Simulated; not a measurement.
# Charge state −2 of Tl_Al in AlN (F-43m)

One charge state (−2) of a substitutional impurity in AlN (F-43m), run in a cell of 54 host atoms with 1 Al taken out and 1 Tl put in.

Program: an electronic-structure code. Level of theory: plane-wave PAW DFT, r2SCAN; relaxation and single points of a defect supercell at fixed charge in a uniform background. Results are calculated unless marked as measured.

**1. The starting structure**

The cell holds 54 atoms: 26 Al, 27 N and 1 Tl. Cell: a = 9.269 Å, b = 9.269 Å, c = 9.269 Å, α = 60.0°, β = 60.0°, γ = 60.0°. It derives from AlN (space group F-43m). Nearest the centre at fractional (0.333, 0.667, 0.667): Tl35 at 0.00 Å, N34 at 1.89 Å, N30 at 1.89 Å, N18 at 1.89 Å, N36 at 1.89 Å, Al23 at 3.09 Å, Al31 at 3.09 Å, Al5 at 3.09 Å. The cell carries charge −2.

Structure file:

```xyz
54
Lattice="0.0000 6.5542 6.5542 6.5542 0.0000 6.5542 6.5542 6.5542 0.0000" Properties=species:S:1:pos:R:3 pbc="T T T"
Al    0.0000    0.0000    0.0000
N     1.0924    1.0924    1.0924
Al    2.1847    2.1847    0.0000
N     3.2771    3.2771    1.0924
Al    4.3695    4.3695    0.0000
N     5.4618    5.4618    1.0924
Al    2.1847    0.0000    2.1847
N     3.2771    1.0924    3.2771
Al    4.3695    2.1847    2.1847
N     5.4618    3.2771    3.2771
Al    6.5542    4.3695    2.1847
N     7.6466    5.4618    3.2771
Al    4.3695    0.0000    4.3695
N     5.4618    1.0924    5.4618
Al    6.5542    2.1847    4.3695
N     7.6466    3.2771    5.4618
Al    8.7389    4.3695    4.3695
N     9.8313    5.4618    5.4618
Al    0.0000    2.1847    2.1847
N     1.0924    3.2771    3.2771
Al    2.1847    4.3695    2.1847
N     3.2771    5.4618    3.2771
Al    4.3695    6.5542    2.1847
N     5.4618    7.6466    3.2771
Al    2.1847    2.1847    4.3695
N     3.2771    3.2771    5.4618
Al    4.3695    4.3695    4.3695
N     5.4618    5.4618    5.4618
Al    6.5542    6.5542    4.3695
N     7.6466    7.6466    5.4618
Al    4.3695    2.1847    6.5542
N     5.4618    3.2771    7.6466
Al    6.5542    4.3695    6.5542
N     7.6466    5.4618    7.6466
Tl    8.7389    6.5542    6.5542
N     9.8313    7.6466    7.6466
Al    0.0000    4.3695    4.3695
N     1.0924    5.4618    5.4618
Al    2.1847    6.5542    4.3695
N     3.2771    7.6466    5.4618
Al    4.3695    8.7389    4.3695
N     5.4618    9.8313    5.4618
Al    2.1847    4.3695    6.5542
N     3.2771    5.4618    7.6466
Al    4.3695    6.5542    6.5542
N     5.4618    7.6466    7.6466
Al    6.5542    8.7389    6.5542
N     7.6466    9.8313    7.6466
Al    4.3695    4.3695    8.7389
N     5.4618    5.4618    9.8313
Al    6.5542    6.5542    8.7389
N     7.6466    7.6466    9.8313
Al    8.7389    8.7389    8.7389
N     9.8313    9.8313    9.8313
```

The host's dielectric constants go in as inputs: 4.64 for the electrons alone, 8.51 with the ions, computed on the host (DFPT, PBEsol, on the r2SCAN cell), and a cell off the functional's own equilibrium shifts the ionic part.

The cell's shortest repeat is 9.3 Å.

The run is spin-polarised, with the moment locked to 2 μB.

**2. Relaxing the atoms, r2SCAN**

Each atom starts 0.05 Å or so off its site in a random direction: a symmetric start keeps its symmetry, and would miss off-centre moves and Jahn–Teller distortions. Forces are taken at one point at (¼, ¼, ¼). The cell holds 2 electrons more than the neutral one, with a uniform background that keeps it neutral on the whole. The moment is locked at 2 μB to get this spin state; other moments, where tried, are runs of their own.

Input file qm2_M2.relax/input.yaml:

```yaml
crystal:
  lattice:
    - [0.0, 6.55418986, 6.55418986]
    - [6.55418986, 0.0, 6.55418986]
    - [6.55418986, 6.55418986, 0.0]
  atoms:
    - { symbol: Al, position: [0.0, 0.0, 0.0] }
    - { symbol: "N", position: [0.08333333, 0.08333333, 0.08333333] }
    - { symbol: Al, position: [0.0, 0.0, 0.33333333] }
    - { symbol: "N", position: [0.08333333, 0.08333333, 0.41666667] }
    - { symbol: Al, position: [0.0, 0.0, 0.66666667] }
    - { symbol: "N", position: [0.08333333, 0.08333333, 0.75] }
    - { symbol: Al, position: [0.0, 0.33333333, 0.0] }
    - { symbol: "N", position: [0.08333333, 0.41666667, 0.08333333] }
    - { symbol: Al, position: [0.0, 0.33333333, 0.33333333] }
    - { symbol: "N", position: [0.08333333, 0.41666667, 0.41666667] }
    - { symbol: Al, position: [0.0, 0.33333333, 0.66666667] }
    - { symbol: "N", position: [0.08333333, 0.41666667, 0.75] }
    - { symbol: Al, position: [0.0, 0.66666667, 0.0] }
    - { symbol: "N", position: [0.08333333, 0.75, 0.08333333] }
    - { symbol: Al, position: [0.0, 0.66666667, 0.33333333] }
    - { symbol: "N", position: [0.08333333, 0.75, 0.41666667] }
    - { symbol: Al, position: [0.0, 0.66666667, 0.66666667] }
    - { symbol: "N", position: [0.08333333, 0.75, 0.75] }
    - { symbol: Al, position: [0.33333333, 0.0, 0.0] }
    - { symbol: "N", position: [0.41666667, 0.08333333, 0.08333333] }
    - { symbol: Al, position: [0.33333333, 0.0, 0.33333333] }
    - { symbol: "N", position: [0.41666667, 0.08333333, 0.41666667] }
    - { symbol: Al, position: [0.33333333, 0.0, 0.66666667] }
    - { symbol: "N", position: [0.41666667, 0.08333333, 0.75] }
    - { symbol: Al, position: [0.33333333, 0.33333333, 0.0] }
    - { symbol: "N", position: [0.41666667, 0.41666667, 0.08333333] }
    - { symbol: Al, position: [0.33333333, 0.33333333, 0.33333333] }
    - { symbol: "N", position: [0.41666667, 0.41666667, 0.41666667] }
    - { symbol: Al, position: [0.33333333, 0.33333333, 0.66666667] }
    - { symbol: "N", position: [0.41666667, 0.41666667, 0.75] }
    - { symbol: Al, position: [0.33333333, 0.66666667, 0.0] }
    - { symbol: "N", position: [0.41666667, 0.75, 0.08333333] }
    - { symbol: Al, position: [0.33333333, 0.66666667, 0.33333333] }
    - { symbol: "N", position: [0.41666667, 0.75, 0.41666667] }
    - { symbol: Tl, position: [0.33333333, 0.66666667, 0.66666667] }
    - { symbol: "N", position: [0.41666667, 0.75, 0.75] }
    - { symbol: Al, position: [0.66666667, 0.0, 0.0] }
    - { symbol: "N", position: [0.75, 0.08333333, 0.08333333] }
    - { symbol: Al, position: [0.66666667, 0.0, 0.33333333] }
    - { symbol: "N", position: [0.75, 0.08333333, 0.41666667] }
    - { symbol: Al, position: [0.66666667, 0.0, 0.66666667] }
    - { symbol: "N", position: [0.75, 0.08333333, 0.75] }
    - { symbol: Al, position: [0.66666667, 0.33333333, 0.0] }
    - { symbol: "N", position: [0.75, 0.41666667, 0.08333333] }
    - { symbol: Al, position: [0.66666667, 0.33333333, 0.33333333] }
    - { symbol: "N", position: [0.75, 0.41666667, 0.41666667] }
    - { symbol: Al, position: [0.66666667, 0.33333333, 0.66666667] }
    - { symbol: "N", position: [0.75, 0.41666667, 0.75] }
    - { symbol: Al, position: [0.66666667, 0.66666667, 0.0] }
    - { symbol: "N", position: [0.75, 0.75, 0.08333333] }
    - { symbol: Al, position: [0.66666667, 0.66666667, 0.33333333] }
    - { symbol: "N", position: [0.75, 0.75, 0.41666667] }
    - { symbol: Al, position: [0.66666667, 0.66666667, 0.66666667] }
    - { symbol: "N", position: [0.75, 0.75, 0.75] }
  host:
    repeats: [3, 3, 3]
    atoms:
      - { symbol: Al, position: [0.0, 0.0, 0.0] }
      - { symbol: "N", position: [0.25, 0.25, 0.25] }
total_charge: -2
basis:
  ecutwfc: 500
  xc_grid: 2
hamiltonian:
  xc: r2scan
  pseudopotentials: { kind: paw, paw: { folder: soft_1 } }
kpoints:
  mp_grid: { grid: [1, 1, 1], shift: [0.25, 0.25, 0.25] }
magnetization:
  spin_polarized: true
  initial_magnetization: 2
  spin_locking: { lock_magnetization: hard }
scf:
  occupations: { method: fixed }
  max_iter: 80
output:
  forces: true
  charged_corrections:
    epsilon: 4.64
    static_epsilon: 8.51
    defect_position: [0.333333, 0.666667, 0.666667]
relax:
  f_tol: 0.02
  max_steps: 80
  random_displacement: { amplitude: 0.05, seed: 3814 }
checkpoint:
  write: "../qm2_M2.relax.run"
  compress: false
  write_wavefunctions: true
  write_every: 100000
```

Launch:

```
$ dft run input.yaml --threads 4 --pin off --max-ram 7536MiB --backend cpu --events-out ev --progress --plain --runs-dir out
```

Numbers of over 12 decimals in the logs are rounded to 6 here.

Output:

```text
[... repeated set-up lines and file paths are left out, and long positions are rounded to six places ...]
Warning: This run holds its total moment fixed (magnetization.spin_locking.lock_magnetization: hard) and mixes its density by anderson or broyden (scf.mixing.algorithm, typed or taken by auto). [...]
Engine: dft, x86_64-unknown-linux-gnu
Pseudopotentials: kind: paw
Pseudopotential: Al, paw, valence charge 3, recommended cutoff 500 eV (meta_gga), soft_1/Al.paw
Pseudopotential: N, paw, valence charge 5, recommended cutoff 500 eV (meta_gga), soft_1/N.paw
Pseudopotential: Tl, paw, valence charge 13, recommended cutoff 500 eV (meta_gga), soft_1/Tl.paw
Functional definition: r2SCAN
  parameter k0 = 0.174
  parameter k1 = 0.065
  parameter a1 = 4.9479
  exchange = r2scan_x(k0 = k0, k1 = k1, a1 = a1)
  correlation = r2scan_c
Crystal: 54 atoms, lattice volume = 563.102 Å³
Basis set: ecut = 500 eV, 14331 PW (Γ), exchange–correlation on 144×144×144 points (8 copies of the dense FFT grid, shifted against one another)
Bands: 169, of which v1, the nominal top of the filled ones, is band 114 counted from 1 (113 counted from 0)
Symmetry: 1 space group operations
k-points: 1
Non-local potential: Al, projectors of the file, l = 0: 2, l = 1: 2, l = 2: 1
Non-local potential: N, projectors of the file, l = 0: 2, l = 1: 2, l = 2: 1
Non-local potential: Tl, projectors of the file, l = 0: 2, l = 1: 2, l = 2: 2, l = 3: 1
PAW form: soft (Blöchl's): semilocal exchange-correlation on the pseudo side does not see the compensation charge
PAW frozen core: Al, regenerated for the run's functional (the file was generated under x = pbe(κ = 0.804, μ = 0.219515), c = pbe(β = 0.066725))
PAW frozen core: N, regenerated for the run's functional (the file was generated under x = pbe(κ = 0.804, μ = 0.219515), c = pbe(β = 0.066725))
PAW frozen core: Tl, regenerated for the run's functional (the file was generated under x = pbe(κ = 0.804, μ = 0.219515), c = pbe(β = 0.066725))
PAW one-centre angular grid: Al, 302 points (default); XC on 160 Gauss nodes
PAW one-centre angular grid: N, 302 points (default); XC on 160 Gauss nodes
PAW one-centre angular grid: Tl, 590 points (default); XC on 160 Gauss nodes
Initial density: superposition of atomic densities (chi_scale 0.1, normalization cell, long waves kept (reshape's long-wave potential 0.27 eV rms))
Starting moments: Σ|m| = 2 μB on 54 of 54 sites
Initial wavefunctions: pseudopotential atomic-orbital guess
Functional: x = r2scan, c = r2scan; τ floored in thin density (d = 2e-4 eV/Å³)
SCF iter   1: F=—  HF=-35972.972848 eV  |F-HF|=—  |Δ(HF+E_count)|=         —  Δρ=6.34e-2 (↑6.18e-2 ↓6.34e-2)  dr2=1.10e2  dr2_τ=3.52e0  dr2_m=3.08e-2  M=2.000 μB ∫|m|=2.001 μB  β_m=1.20  ethr=3.10e-3  ⟨swp⟩=5.0  Hψ=1172  notcnv=0  defer=102
preconditioner: auto → Resta (q_TF=auto, 2.347 Å⁻¹)  ε∞=3.3  [insulator: Δε(μ)=0.097 eV  Ē_g=15.470 eV  n_scr=112 (ndim 8)  ℏωp=23.6 eV  f_vac=0.000  ε∞_Penn≈3.3]
spin=Collinear: Resta preconditioning applied to the charge; magnetization (m = ρ↑ − ρ↓) channel mixes plain (no charge-response kernel on spin).
SCF iter   2: F=—  HF=-35953.043274 eV  |F-HF|=—  |Δ(HF+E_count)|=    1.99e1  Δρ=3.33e-2 (↑3.33e-2 ↓3.33e-2)  dr2=3.08e1  dr2_τ=2.37e-1  dr2_m=2.08e-3  M=2.000 μB ∫|m|=2.088 μB  β_m=1.20  ethr=3.10e-3  ⟨swp⟩=3.0  Hψ=600  notcnv=0  defer=104  κ⁻¹=1.0e0(r=1)
SCF iter   3: F=—  HF=-35949.772820 eV  |F-HF|=—  |Δ(HF+E_count)|=    3.27e0  Δρ=1.72e-2 (↑1.72e-2 ↓1.70e-2)  dr2=3.95e0  dr2_τ=4.30e-2  dr2_m=2.07e-3  M=2.000 μB ∫|m|=2.142 μB  β_m=1.20  ethr=3.10e-3  ⟨swp⟩=2.5  Hψ=536  notcnv=0  defer=104  κ⁻¹=6.4e-2(r=2)
SCF iter   4: F=—  HF=-35950.197718 eV  |F-HF|=—  |Δ(HF+E_count)|=   4.25e-1  Δρ=1.15e-2 (↑1.15e-2 ↓1.13e-2)  dr2=1.46e0  dr2_τ=2.13e-2  dr2_m=2.66e-4  M=2.000 μB ∫|m|=2.149 μB  β_m=1.20  ethr=1.73e-3  ⟨swp⟩=2.0  Hψ=359  notcnv=0  defer=105  κ⁻¹=6.2e-3(r=3)
SCF iter   5: F=—  HF=-35950.326806 eV  |F-HF|=—  |Δ(HF+E_count)|=   1.29e-1  Δρ=1.47e-3 (↑1.35e-3 ↓1.47e-3)  dr2=2.42e-2  dr2_τ=6.65e-4  dr2_m=1.15e-3  M=2.000 μB ∫|m|=2.166 μB  β_m=1.20  ethr=6.40e-4  ⟨swp⟩=3.0  Hψ=444  notcnv=0  defer=104  κ⁻¹=1.7e-4(r=4)
SCF iter   6: F=—  HF=-35950.337210 eV  |F-HF|=—  |Δ(HF+E_count)|=   1.04e-2  Δρ=9.07e-4 (↑9.07e-4 ↓8.30e-4)  dr2=1.13e-2  dr2_τ=1.64e-4  dr2_m=1.31e-4  M=2.000 μB ∫|m|=2.149 μB  β_m=1.20  ethr=1.06e-5  ⟨swp⟩=3.0  Hψ=476  notcnv=0  defer=106  κ⁻¹=7.6e-5(r=5)
SCF iter   7: F=—  HF=-35950.338542 eV  |F-HF|=—  |Δ(HF+E_count)|=   1.33e-3  Δρ=5.49e-4 (↑5.31e-4 ↓5.49e-4)  dr2=4.20e-3  dr2_τ=6.87e-5  dr2_m=1.71e-5  M=2.000 μB ∫|m|=2.147 μB  β_m=1.20  ethr=4.94e-6  ⟨swp⟩=2.5  Hψ=440  notcnv=0  defer=106  κ⁻¹=2.8e-5(r=6)
SCF iter   8: F=—  HF=-35950.339536 eV  |F-HF|=—  |Δ(HF+E_count)|=   9.94e-4  Δρ=2.41e-4 (↑2.41e-4 ↓2.11e-4)  dr2=8.69e-4  dr2_τ=7.98e-6  dr2_m=3.67e-5  M=2.000 μB ∫|m|=2.144 μB  β_m=1.20  ethr=1.84e-6  ⟨swp⟩=2.5  Hψ=511  notcnv=0  defer=106  κ⁻¹=7.7e-6(r=7)
SCF iter   9: F=—  HF=-35950.339895 eV  |F-HF|=—  |Δ(HF+E_count)|=   3.60e-4  Δρ=1.58e-4 (↑1.58e-4 ↓1.37e-4)  dr2=6.23e-4  dr2_τ=3.71e-6  dr2_m=1.19e-5  M=2.000 μB ∫|m|=2.143 μB  β_m=1.20  ethr=3.81e-7  ⟨swp⟩=2.0  Hψ=406  notcnv=0  defer=106  κ⁻¹=1.2e-6(r=8)
[...]
relax step   6: F+E_penalty+E_count = -35956.15228000 eV  Δ(F+E_penalty+E_count) = -1.722e-3 eV  max|allowed force component| = 2.587e-2 eV/Å  Δτ_max = 0.0061 Å  (8 SCF iters, accepted)
[...]
relax step   7: F+E_penalty+E_count = -35956.15249285 eV  Δ(F+E_penalty+E_count) = -2.129e-4 eV  max|allowed force component| = 1.422e-2 eV/Å  Δτ_max = 0.0036 Å  (7 SCF iters, accepted)
NSCF: frozen V_eff on 1 k-points
the band table was solved once a step of the walk had ended and its energy, with any forces and stress, was formed, with the checks that follow a solve (1900 applications of the Hamiltonian). They found nothing against the state; [...]
iter 1 solved again at ethr=2.08e-11 eV; its pass at ethr=3.10e-3 eV (dr2=4.75e-8 eV) is discarded
SCF iter   1: F=—  HF=-35956.152493 eV  |F-HF|=—  |Δ(HF+E_count)|=         —  Δρ=1.76e-6 (↑1.63e-6 ↓1.76e-6)  dr2=4.75e-8  dr2_τ=3.73e-10  dr2_m=4.24e-10  M=2.000 μB ∫|m|=2.206 μB  β_m=1.20  ethr=2.08e-11  ⟨swp⟩=1.0  Hψ=944  notcnv=0
SCF iter   2: F=-35956.152493 eV  HF=-35956.152493 eV  |F-HF|=6.24e-9  |Δ(HF+E_count)|=   7.01e-9  Δρ=1.23e-6 (↑1.18e-6 ↓1.23e-6)  dr2=2.49e-8  dr2_τ=1.55e-10  dr2_m=3.87e-11  M=2.000 μB ∫|m|=2.206 μB  ethr=2.08e-11  ⟨swp⟩=3.0  Hψ=577  notcnv=0
SCF 8 converged in 2 iterations: F = -35956.152493 eV  dr2 = 2.49e-8
NSCF: frozen V_eff on 1 k-points
the band table was solved once a step of the walk had ended and its energy, with any forces and stress, was formed, with the checks that follow a solve (1289 applications of the Hamiltonian). They found nothing against the state; [...]
SCF converged after 2 iterations
Stability not checked: this state was not tested for a lower state beside it, because the mixer in use, unlike msr1, does not test its closes by its own steps (another_mixer; see scf.mixing.algorithm and scf.lower_state_search)
Magnetization: 2.0000 μB (115.0000 up, 113.0000 down)
Absolute magnetization: 2.1984 μB (∫|ρ↑−ρ↓|, with the PAW one-centre terms)
Spin contamination: 0.0080 ħ² per cell (⟨S²⟩ above its minimum at these occupations)
Per-site moments (μB) at R_I (Å): [(0.00237102, 0.767945), (0.00355688, 0.778839), (0.00228676, 0.770404), [... 51 left out ...]
Free energy (F): -35956.152493 eV
Harris-Foulkes:  -35956.152493 eV  (|F-HF|=6.24e-9)
Internal energy: -35956.152493 eV  (E = F + TS)
E sigma→0 (E₀):  -35956.152493 eV
Fermi energy:    11.150971 (↑ 11.150971, ↓ 8.000754) eV
--- Per-component energies (eV) ---
  E_band       = 390.354511
  E_kinetic    = 4562.852448
  E_local      = -6665.512681  (includes V_loc(G=0)·N_el)
  E_nonlocal   = 1493.880873
  E_hartree    = 2528.750922
  E_xc         = -2761.568381
  E_vxc        = -3317.897924  (∫ρ·V_xc dr)
  E_paw        = -26081.654212  (= ΣΔE_a)
  E_vpaw       = -919.815056  (= ΣTr[D̂ρ^β])
  E_aug_tail   = -0.000160  (compensation charges beyond the density's cutoff)
  E_vtau       = 179.345088  (kinetic-family band-sum trace: ∫τ·v_τ [+ j·A + Jᵃ·Aᵃ] dr)
  E_ewald      = -9031.579794
  E_core_change = -1.321507  (= ΣΔE_core)
  E_smearing   = -0.000000  (= −TS)
  E_closure    = 0.000000  (closes the sum)
  E_deformation_potential = -35.137511  (in the stress; not in F)
  Σ components = -35956.152493   (vs F -35956.152493, Δ=0.00e0)
--- Forces (eV/Å), atoms counted from 1 ---
  atom   1  Al    -0.00069452    -0.00126209    -0.00031389
  atom   2  N      0.00087047    -0.00208085    -0.00129875
  [... 2 atoms left out ...]
  atom   5  Al     0.00261780    -0.00097973     0.00247684
  [... 7 atoms left out ...]
  atom  13  Al     0.00211675    -0.00228248    -0.00022417
  [... 4 atoms left out ...]
  atom  18  N     -0.01427070     0.00563518    -0.00277923
  [... 4 atoms left out ...]
  atom  23  Al    -0.00152253    -0.00197522    -0.00392612
  [... 6 atoms left out ...]
  atom  30  N      0.00609069    -0.01224439    -0.00406123
  atom  31  Al    -0.00507377    -0.00291095    -0.00139134
  [... 2 atoms left out ...]
  atom  34  N     -0.00074912    -0.00388120    -0.00579630
  atom  35  Tl    -0.00025645    -0.00017812    -0.00491572
  atom  36  N      0.01009187     0.00985509     0.01020751
  [... 16 atoms left out ...]
  atom  53  Al    -0.00289967    -0.00354001    -0.00541925
  [... 1 atom left out ...]
  max |Σ_I F_I| component: 9.53e-3 eV/Å
--- Charged-cell corrections in eV (Makov–Payne, q = -2.000 e, ε = 8.510) ---
  F (periodic)     = -35956.152493  (uncorrected; the corrections below are reported, never added to it)
  E_corr1          = +1.183667  (monopole, q²α_M/2εL)
  F Makov-Payne    = -35954.968826  (F + E_corr1; no measured alignment; for a localised charge, not one spread in a band: unchecked)
  no potential alignment in this run, which stands beside a crystal: run the host's input off dft write-host-input, and read the two finished runs by dft place-levels (neither reads a slab, a wire or a sheet, whose cell leaves a vacuum)
--- Band table (eV) ---
  k-point 0 ↑: bands = ["-8.6747", "-7.9254", "-7.5353", "-7.5182", [... 161 left out ...] "18.8781", "19.0037", "19.0357", "19.2065"]
  k-point 0 ↓: bands = ["-8.6285", "-7.8759", "-7.5022", "-7.4705", [... 161 left out ...] "18.9539", "19.0544", "19.1076", "19.2544"]
--- Relaxed structure (7 steps of the walk, 7 accepted, 0 SCFs on fresh bases) ---
  F+E_penalty+E_count = -35956.15249285 eV   max|allowed force component| = 1.422e-2 eV/Å
  atoms:
    - { symbol: Al, position: [0.001769, -0.001116, -0.000353] }
    - { symbol: N, position: [0.083902, 0.083282, 0.083291] }
    [... 2 atoms left out ...]
    - { symbol: Al, position: [-0.008723, 0.015483, 0.663128] }
    [... 7 atoms left out ...]
    - { symbol: Al, position: [-0.002648, 0.667090, 0.000854] }
    [... 4 atoms left out ...]
    - { symbol: N, position: [0.039037, 0.770329, 0.761680] }
    [... 4 atoms left out ...]
    - { symbol: Al, position: [0.334527, 0.002488, 0.667999] }
    [... 6 atoms left out ...]
    - { symbol: N, position: [0.437842, 0.371558, 0.761654] }
    - { symbol: Al, position: [0.334278, 0.666716, 0.002309] }
    [... 2 atoms left out ...]
    - { symbol: N, position: [0.430125, 0.762523, 0.377505] }
    - { symbol: Tl, position: [0.332286, 0.664788, 0.669797] }
    - { symbol: N, position: [0.432061, 0.764457, 0.763630] }
    [... 16 atoms left out ...]
    - { symbol: Al, position: [0.670093, 0.666923, 0.668007] }
    [... 1 atom left out ...]
```

The job ended after 2.7 min (4 threads of Intel Xeon Platinum 8259CL at 2.50GHz (Skylake/Cascade Lake), shared host; peak memory 1.9 GiB; 10 min of CPU time).

Step by step:

| step | energy less that of the first step (eV) | largest force component (eV/Å) |
| --- | --- | --- |
| 1 | 0.0000 | 7.1867 |
| 2 | -4.4254 | 2.4353 |
| 3 | -5.3874 | 1.0800 |
| 4 | -5.7866 | 0.2969 |
| 5 | -5.8105 | 0.0750 |
| 6 | -5.8123 | 0.0259 |
| 7 | -5.8125 | 0.0142 |

The atoms that moved most (Å, from the sites as typed, ahead of the random displacement, the mean shift of all atoms taken out):

```csv
atom,dx,dy,dz,length
N18,0.212,-0.217,-0.159,0.343
N30,-0.217,0.212,-0.159,0.342
N36,0.187,0.187,0.194,0.327
N34,-0.172,-0.172,0.168,0.296
Al5,0.081,-0.084,0.042,0.124
Al47,-0.083,0.080,0.042,0.123
Al11,-0.060,-0.060,-0.061,0.104
Al9,0.055,0.055,-0.060,0.098
```

The largest force component ends at 0.0142 eV/Å, within the tolerance of 0.02 eV/Å. The energy fell by 5.81 eV, counted from the randomly displaced start.

Neighbours of Tl35 at the end:

```csv
atom,distance (Å)
N34,2.212
N36,2.220
N30,2.220
N18,2.220
Al13,3.087
Al25,3.087
Al31,3.100
Al17,3.106
Al29,3.106
Al33,3.131
Al23,3.132
Al53,3.133
Al21,3.142
Al51,3.142
```

(Continued in part 2 of 2.)

[Logs are printed without paths, hosts, clocks, repeated set-up lines and the standing remarks that a program may print on its own settings, such as how far it seeks lower states.]

[Hosts, paths, dates, database ids (printed as entryN), source tags and the programs' standing remarks are cut or masked in the printed files.]

[A defect's name tells the site on which it was built; relaxed atoms can leave that site.]

[For some hosts the program warned that the k-mesh of the response run may be too coarse for force constants and the static dielectric constant; such warnings are not shown here.]
